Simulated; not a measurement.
# Charge state 0 of Cu_Zr in ZrO2 (P2_1/c)

Wanted: the geometry of Cu_Zr at charge 0 in ZrO2 (P2_1/c), and the states that it brings. We take a cell of 96 host atoms with 1 Zr taken out and 1 Cu put in.

Main program and level: unnamed code; plane-wave PAW DFT, r2SCAN and HSE06; relaxation and single points of a defect supercell.

This is a report of a sequence of runs, with most program output left out.

In doubt: the hybrid run may have settled on a false gap or state (step 4), so the values of those runs are not to be relied on.

## 1. The structure

The cell holds 96 atoms: 31 Zr, 64 O and 1 Cu. Its edges and angles: a = 10.304 Å, b = 10.454 Å, c = 10.658 Å, α = 90.0°, β = 99.4°, γ = 90.0°. It derives from ZrO2 (space group P2_1/c). Nearest the centre at fractional (0.638, 0.521, 0.605): Cu88 at 0.00 Å, O90 at 2.05 Å, O24 at 2.07 Å, O68 at 2.15 Å, O77 at 2.16 Å, O91 at 2.17 Å, O93 at 2.26 Å, O58 at 2.27 Å.

Screening for the image-charge correction: ε∞ = principal values (4.99, 5.46, 5.48), ε0 = principal values (17.55, 22.75, 24.92), computed on the host (DFPT, PBEsol).

The cell's shortest repeat is 10.3 Å.

Start: dopant.

The run is spin-polarised, with the moment locked to 3 μB.

## 2. Relaxation, r2SCAN

Each atom starts 0.05 Å or so off its site in a random direction. Forces are taken at the zone centre alone. The moment is locked at 3 μB to get this spin state; other moments, where tried, are runs of their own.

The input, q0_M3_dopant.relax/input.yaml:

```yaml
crystal:
  lattice:
    - [10.30448695, 0.0, 0.0035282]
    - [0.0, 10.45403707, 0.0]
    - [-1.74354139, 0.0, 10.51483533]
  atoms:
    - { symbol: Zr, position: [0.361928, 0.478944, 0.39512] }
    - { symbol: Zr, position: [0.361928, 0.271056, 0.14512] }
[... 7 atom lines left out ...]
    - { symbol: O, position: [0.224802, 0.371314, 0.488953] }
    - { symbol: O, position: [0.465398, 0.333156, 0.327988] }
[... 1 atom line left out ...]
    - { symbol: Zr, position: [0.361928, 0.478944, 0.89512] }
    - { symbol: Zr, position: [0.361928, 0.271056, 0.64512] }
[... 8 atom lines left out ...]
    - { symbol: O, position: [0.465398, 0.333156, 0.827988] }
    - { symbol: O, position: [0.465398, 0.416844, 0.577988] }
[... 4 atom lines left out ...]
    - { symbol: O, position: [0.034602, 0.583156, 0.422012] }
[... 3 atom lines left out ...]
    - { symbol: O, position: [0.275198, 0.621314, 0.261047] }
[... 1 atom line left out ...]
    - { symbol: O, position: [0.465398, 0.833156, 0.327988] }
[... 2 atom lines left out ...]
    - { symbol: Zr, position: [0.361928, 0.771056, 0.64512] }
[... 2 atom lines left out ...]
    - { symbol: O, position: [0.034602, 0.583156, 0.922012] }
    - { symbol: O, position: [0.034602, 0.666844, 0.672012] }
    - { symbol: O, position: [0.275198, 0.628686, 0.511047] }
[... 1 atom line left out ...]
    - { symbol: O, position: [0.275198, 0.621314, 0.761047] }
[... 1 atom line left out ...]
    - { symbol: O, position: [0.465398, 0.833156, 0.827988] }
    - { symbol: O, position: [0.465398, 0.916844, 0.577988] }
    - { symbol: Zr, position: [0.861928, 0.478944, 0.39512] }
[... 1 atom line left out ...]
    - { symbol: Zr, position: [0.638072, 0.228944, 0.35488] }
[... 4 atom lines left out ...]
    - { symbol: O, position: [0.724802, 0.378686, 0.238953] }
[... 1 atom line left out ...]
    - { symbol: O, position: [0.724802, 0.371314, 0.488953] }
[... 2 atom lines left out ...]
    - { symbol: Zr, position: [0.861928, 0.478944, 0.89512] }
    - { symbol: Zr, position: [0.861928, 0.271056, 0.64512] }
    - { symbol: Zr, position: [0.638072, 0.228944, 0.85488] }
[... 2 atom lines left out ...]
    - { symbol: O, position: [0.534602, 0.166844, 0.672012] }
    - { symbol: O, position: [0.775198, 0.128686, 0.511047] }
    - { symbol: O, position: [0.724802, 0.378686, 0.738953] }
    - { symbol: O, position: [0.775198, 0.121314, 0.761047] }
    - { symbol: O, position: [0.724802, 0.371314, 0.988953] }
    - { symbol: O, position: [0.965398, 0.333156, 0.827988] }
    - { symbol: O, position: [0.965398, 0.416844, 0.577988] }
[... 2 atom lines left out ...]
    - { symbol: Zr, position: [0.638072, 0.728944, 0.35488] }
[... 1 atom line left out ...]
    - { symbol: O, position: [0.534602, 0.583156, 0.422012] }
    - { symbol: O, position: [0.534602, 0.666844, 0.172012] }
    - { symbol: O, position: [0.775198, 0.628686, 0.011047] }
[... 1 atom line left out ...]
    - { symbol: O, position: [0.775198, 0.621314, 0.261047] }
    - { symbol: O, position: [0.724802, 0.871314, 0.488953] }
[... 3 atom lines left out ...]
    - { symbol: Zr, position: [0.861928, 0.771056, 0.64512] }
    - { symbol: Zr, position: [0.638072, 0.728944, 0.85488] }
    - { symbol: Cu, position: [0.638072, 0.521056, 0.60488], spin: 3.0 }
    - { symbol: O, position: [0.534602, 0.583156, 0.922012] }
    - { symbol: O, position: [0.534602, 0.666844, 0.672012] }
    - { symbol: O, position: [0.775198, 0.628686, 0.511047] }
    - { symbol: O, position: [0.724802, 0.878686, 0.738953] }
    - { symbol: O, position: [0.775198, 0.621314, 0.761047] }
[... 2 atom lines left out ...]
    - { symbol: O, position: [0.965398, 0.916844, 0.577988] }
  host:
    repeats: [2, 2, 2]
    atoms:
      - { symbol: Zr, position: [0.723856, 0.957888, 0.79024] }
      - { symbol: Zr, position: [0.723856, 0.542112, 0.29024] }
      # ... 10 more atoms of the perfect host
basis:
  ecutwfc: 500
  xc_grid: 2
hamiltonian:
  xc: r2scan
  pseudopotentials: { kind: paw, paw: { folder: soft_1 } }
kpoints:
  mp_grid: { grid: [1, 1, 1] }
magnetization:
  spin_polarized: true
  initial_magnetization: 3
  spin_locking: { lock_magnetization: hard }
scf:
  occupations: { method: fixed }
  max_iter: 100
output:
  forces: true
  charged_corrections:
    epsilon: [[5.41, 0.0, 0.17], [0.0, 5.46, 0.0], [0.17, 0.0, 5.06]]
    static_epsilon: [[24.57, 0.0, 1.56], [0.0, 22.75, 0.0], [1.56, 0.0, 17.9]]
    defect_position: [0.638072, 0.521056, 0.60488]
relax:
  f_tol: 0.02
  max_steps: 60
  random_displacement: { amplitude: 0.05, seed: 8536 }
checkpoint:
  write: "../q0_M3_dopant.relax.run"
  compress: false
  write_wavefunctions: true
  write_every: 100000
```

Started as:

```sh
$ dft run input.yaml --threads 32 --pin off --max-ram 131891MiB --backend cuda --events-out ev --progress --plain --runs-dir out
```

The job ended after 16 s (1 × NVIDIA GB200 with 32 threads of Arm Neoverse V2, shared host; peak memory 2.5 GiB; 71 s of CPU time).

Relaxation path:

| step | energy less that of the first step (eV) | largest force component (eV/Å) |
| --- | --- | --- |
| 1 | 0.0000 | 1.8555 |
| 2 | -1.3453 | 1.1536 |
| 3 | -2.3023 | 0.4514 |
| 4 | -2.4526 | 0.3387 |
| 5 | -2.4961 | 0.1175 |
| 6 | -2.5028 | 0.0825 |
| 7 | -2.5057 | 0.0449 |
| 8 | -2.5069 | 0.0404 |
| 9 | -2.5076 | 0.0307 |
| 10 | -2.5081 | 0.0350 |
| 11 | -2.5088 | 0.0443 |
| 12 | -2.5097 | 0.0407 |
| 13 | -2.5105 | 0.0243 |
| 14 | -2.5108 | 0.0171 |

The atoms that moved most (Å, from the sites as typed, ahead of the random displacement, the mean shift of all atoms taken out):

| atom | dx | dy | dz | length |
| --- | --- | --- | --- | --- |
| O93 | 0.181 | 0.160 | 0.170 | 0.295 |
| Cu88 | -0.098 | -0.108 | -0.239 | 0.280 |
| O90 | 0.148 | -0.088 | 0.005 | 0.172 |
| O68 | 0.016 | 0.147 | 0.006 | 0.148 |
| Zr38 | 0.073 | -0.039 | -0.022 | 0.086 |
| O91 | -0.043 | -0.031 | 0.067 | 0.085 |
| Zr62 | -0.039 | 0.059 | 0.013 | 0.072 |
| O58 | -0.058 | 0.007 | 0.015 | 0.060 |

The largest force component ends at 0.0171 eV/Å, within the tolerance of 0.02 eV/Å. The energy fell by 2.51 eV, counted from the randomly displaced start.

Neighbours of Cu88 at the end:

| atom | distance (Å) |
| --- | --- |
| O24 | 1.927 |
| O77 | 1.965 |
| O90 | 2.041 |
| O58 | 2.079 |
| O91 | 2.138 |
| O68 | 2.204 |
| O93 | 2.821 |
| Zr1 | 3.126 |

## 3. Single point on the relaxed structure

The relaxed structure is kept and the sampling changed to a 2×2×2 shifted mesh. This run also reports how far each state near the gap is spread, and the spin density at the nuclei.

The sampling is now a 2×2×2 shifted mesh.

The input, q0_M3_dopant.semi/input.yaml:

```yaml
crystal:
  checkpoint: "../q0_M3_dopant.relax.run"
  host: checkpoint
basis:
  ecutwfc: 500
  xc_grid: 2
hamiltonian:
  xc: r2scan
  pseudopotentials: { kind: paw, paw: { folder: soft_1 } }
kpoints:
  mp_grid: { grid: [2, 2, 2], shift: [0.5, 0.5, 0.5] }
magnetization:
  spin_polarized: true
  initial_magnetization: 3
  spin_locking: { lock_magnetization: hard }
scf:
  occupations: { method: fermi_dirac, width: 0.01 }
  max_iter: 100
output:
  forces: true
  charged_corrections:
    epsilon: [[5.41, 0.0, 0.17], [0.0, 5.46, 0.0], [0.17, 0.0, 5.06]]
    static_epsilon: [[24.57, 0.0, 1.56], [0.0, 22.75, 0.0], [1.56, 0.0, 17.9]]
    defect_position: [0.638072, 0.521056, 0.60488]
  eigenvalues: true
  eigenstates: { localisation: true }
  efg: {}
checkpoint:
  read: "../q0_M3_dopant.relax.run"
  write: "../q0_M3_dopant.semi.run"
  compress: false
  write_wavefunctions: false
  write_every: 100000
```

Elapsed: 11 s, on 1 × NVIDIA GB200 with 32 threads; peak memory 3.3 GiB; 2.9 min of CPU time.

Under r2SCAN at a 2×2×2 shifted mesh the largest force component on this structure is 0.06 eV/Å.

States next to the filling edge at the first k-point, on the run's own zero (eigenstates.tsv). The participation number counts the atoms that a state is spread over, of 96; bands count from 0.

| spin | band | energy (eV) | occupation | participation | largest share on | share |
| --- | --- | --- | --- | --- | --- | --- |
| down | 380 | 9.487 | 1.00 | 39.6 | O18 | 0.07 |
| down | 381 | 9.548 | 1.00 | 51.1 | O90 | 0.05 |
| down | 382 | 9.623 | 1.00 | 31.5 | O24 | 0.10 |
| down | 383 | 9.638 | 1.00 | 16.3 | O90 | 0.21 |
| down | 384 | 9.778 | 1.00 | 23.7 | O18 | 0.07 |
| down | 385 | 9.835 | 1.00 | 14.5 | O90 | 0.20 |
| down | 386 | 10.141 | 0.00 | 3.7 | O93 | 0.49 |
| down | 387 | 11.173 | 0.00 | 3.6 | Cu88 | 0.50 |
| down | 388 | 11.384 | 0.00 | 3.6 | Cu88 | 0.48 |
| down | 389 | 14.169 | 0.00 | 58.5 | Zr4 | 0.03 |
| down | 390 | 14.272 | 0.00 | 62.6 | Zr87 | 0.03 |
| up | 383 | 9.507 | 1.00 | 57.9 | O90 | 0.03 |
| up | 384 | 9.563 | 1.00 | 44.1 | O18 | 0.05 |
| up | 385 | 9.634 | 1.00 | 16.4 | Cu88 | 0.14 |
| up | 386 | 9.719 | 1.00 | 30.0 | O24 | 0.11 |
| up | 387 | 9.762 | 1.00 | 37.6 | O18 | 0.05 |
| up | 388 | 9.806 | 1.00 | 16.7 | Cu88 | 0.13 |
| up | 389 | 14.161 | 0.00 | 59.1 | Zr74 | 0.03 |
| up | 390 | 14.264 | 0.00 | 62.4 | Zr87 | 0.03 |
| up | 391 | 14.360 | 0.00 | 60.9 | Zr37 | 0.03 |
| up | 392 | 14.466 | 0.00 | 47.2 | Zr40 | 0.05 |
| up | 393 | 14.509 | 0.00 | 40.4 | Zr52 | 0.04 |

Under r2SCAN at the first k-point of a 2×2×2 shifted mesh, the highest filled state is spin down, spread over 14 of 96 atoms, and the lowest empty one, 0.31 eV above it, is spin down, spread over 4 of 96 atoms.

The largest moments in the atoms' spheres: Cu88 1.00, O93 0.54, O90 0.26, O77 0.22, O24 0.18, O68 0.16 μB.

Contact couplings A = (2/3) μ0 ge μB gN μN ρs / (2S h), for each element's most abundant magnetic isotope:

| atom | isotope | distance from the centre (Å) | contact spin density (e/Å³) | A (MHz) |
| --- | --- | --- | --- | --- |
| Cu88 | 63Cu | 0.28 | -2.26 | -132.7 |
| O90 | 17O | 1.91 | 0.820 | -24.6 |
| O24 | 17O | 2.09 | 0.758 | -22.7 |
| O77 | 17O | 2.17 | 0.670 | -20.1 |
| O93 | 17O | 2.55 | 0.628 | -18.8 |
| O58 | 17O | 2.22 | 0.568 | -17.0 |
| O68 | 17O | 2.06 | 0.514 | -15.4 |
| O91 | 17O | 2.09 | 0.478 | -14.3 |
| Zr14 | 91Zr | 3.92 | 0.380 | -7.8 |
| O95 | 17O | 5.00 | 0.143 | -4.3 |

## 4. Geometry, HSE06

A change of functional changes the forces, most of all where a carrier localises, so the structure is relaxed again under HSE06.

The sampling is now the zone centre alone.

The input, q0_M3_dopant.hrelax/input.yaml:

```yaml
crystal:
  checkpoint: "../q0_M3_dopant.relax.run"
  host: checkpoint
basis:
  ecutwfc: 420
  xc_grid: 2
hamiltonian:
  xc: hse06
  pseudopotentials: { kind: paw, paw: { folder: soft_1 } }
kpoints:
  mp_grid: { grid: [1, 1, 1] }
magnetization:
  spin_polarized: true
  initial_magnetization: 3
  spin_locking: { lock_magnetization: hard }
scf:
  occupations: { method: fixed }
  max_iter: 100
output:
  forces: true
  charged_corrections:
    epsilon: [[5.41, 0.0, 0.17], [0.0, 5.46, 0.0], [0.17, 0.0, 5.06]]
    static_epsilon: [[24.57, 0.0, 1.56], [0.0, 22.75, 0.0], [1.56, 0.0, 17.9]]
    defect_position: [0.638072, 0.521056, 0.60488]
relax:
  f_tol: 0.03
  max_steps: 40
  escape_saddle: false
checkpoint:
  write: "../q0_M3_dopant.hrelax.run"
  compress: false
  write_wavefunctions: true
  write_every: 100000
```

The job ended after 60 s (1 × NVIDIA GB200 with 32 threads; peak memory 2.4 GiB; 3.2 min of CPU time).

Relaxation path:

| step | energy less that of the first step (eV) | largest force component (eV/Å) |
| --- | --- | --- |
| 1 | 0.0000 | 0.7513 |
| 2 | -0.0519 | 0.2093 |
| 3 | -0.0784 | 0.0981 |
| 4 | -0.0828 | 0.2341 |
| 5 | -0.0915 | 0.0459 |
| 6 | -0.0906 | 0.1112 |
| 7 | -0.0947 | 0.0257 |

Relaxation step 6 was tried and not accepted.

The atoms that moved most (Å):

| atom | dx | dy | dz | length |
| --- | --- | --- | --- | --- |
| Zr61 | 0.012 | -0.035 | 0.025 | 0.045 |
| Zr86 | 0.020 | 0.025 | -0.014 | 0.035 |
| O68 | 0.029 | 0.003 | 0.017 | 0.034 |
| Zr87 | -0.030 | 0.005 | -0.003 | 0.031 |
| Cu88 | -0.011 | 0.022 | -0.017 | 0.030 |
| O60 | 0.014 | -0.025 | -0.006 | 0.029 |
| O6 | -0.012 | -0.017 | 0.020 | 0.029 |
| O91 | -0.021 | 0.013 | 0.011 | 0.027 |

The largest force component ends at 0.0257 eV/Å, within the tolerance of 0.03 eV/Å. The energy fell by 0.09 eV.

Neighbours of Cu88 at the end:

| atom | distance (Å) |
| --- | --- |
| O24 | 1.925 |
| O77 | 1.945 |
| O90 | 2.041 |
| O58 | 2.092 |
| O91 | 2.116 |
| O68 | 2.255 |
| O93 | 2.834 |
| Zr1 | 3.114 |

## 5. Summary of results

| Item | Value |
| --- | --- |
| charge | 0 |
| total moment | 3.00 μB, locked in the input |
| energy gained in the first finished relaxation of this state as set up | 2.51 eV, from the randomly displaced start |
| largest displacement from the ideal sites (HSE06) | 0.31 Å, counted against the far atoms |
| neighbours of Cu88 (HSE06) | O 1.92, O 1.94, O 2.04, O 2.09, O 2.12, O 2.25 Å |
| move of Cu88 off its site | 0.29 Å |
| highest filled state at the first k-point | spin down, spread over 14 of 96 atoms |
| lowest empty state at the first k-point | 0.31 eV above it, spin down, spread over 4 of 96 atoms |
| largest moment in an atom's sphere | 1.00 μB on Cu88, 0.3 Å from the centre |
| largest contact hyperfine coupling | -133 MHz (63Cu, Cu88) |

At charge 0 the cell relaxes by 2.51 eV from its start (a figure that depends in part on that start) in its first finished relaxation; after the last one (HSE06) atoms stand up to 0.31 Å from the ideal sites; at the first k-point the highest filled state is spread over 14 of 96 atoms and the lowest empty one lies 0.31 eV above it. The energy fell by 2.511 eV from the randomly displaced start; against the sites as typed, O93 ends farthest off, by 0.30 Å, once the mean shift is taken out. Under HSE06, from the first step to the last the energy fell by 0.095 eV, and the largest move was 0.045 Å (Zr61). Keep in mind: sampling at the zone centre alone can move energies of charged and open-shell states by tenths of an eV or more in cells of this size.

[Logs are printed without paths, hosts, clocks, repeated set-up lines and the standing remarks that a program may print on its own settings, such as how far it seeks lower states.]

[Hosts, paths, dates, database ids (printed as entryN), source tags and the programs' standing remarks are cut or masked in the printed files.]

[A defect's name tells the site on which it was built; relaxed atoms can leave that site.]

[For some hosts the program warned that the k-mesh of the response run may be too coarse for force constants and the static dielectric constant; such warnings are not shown here.]
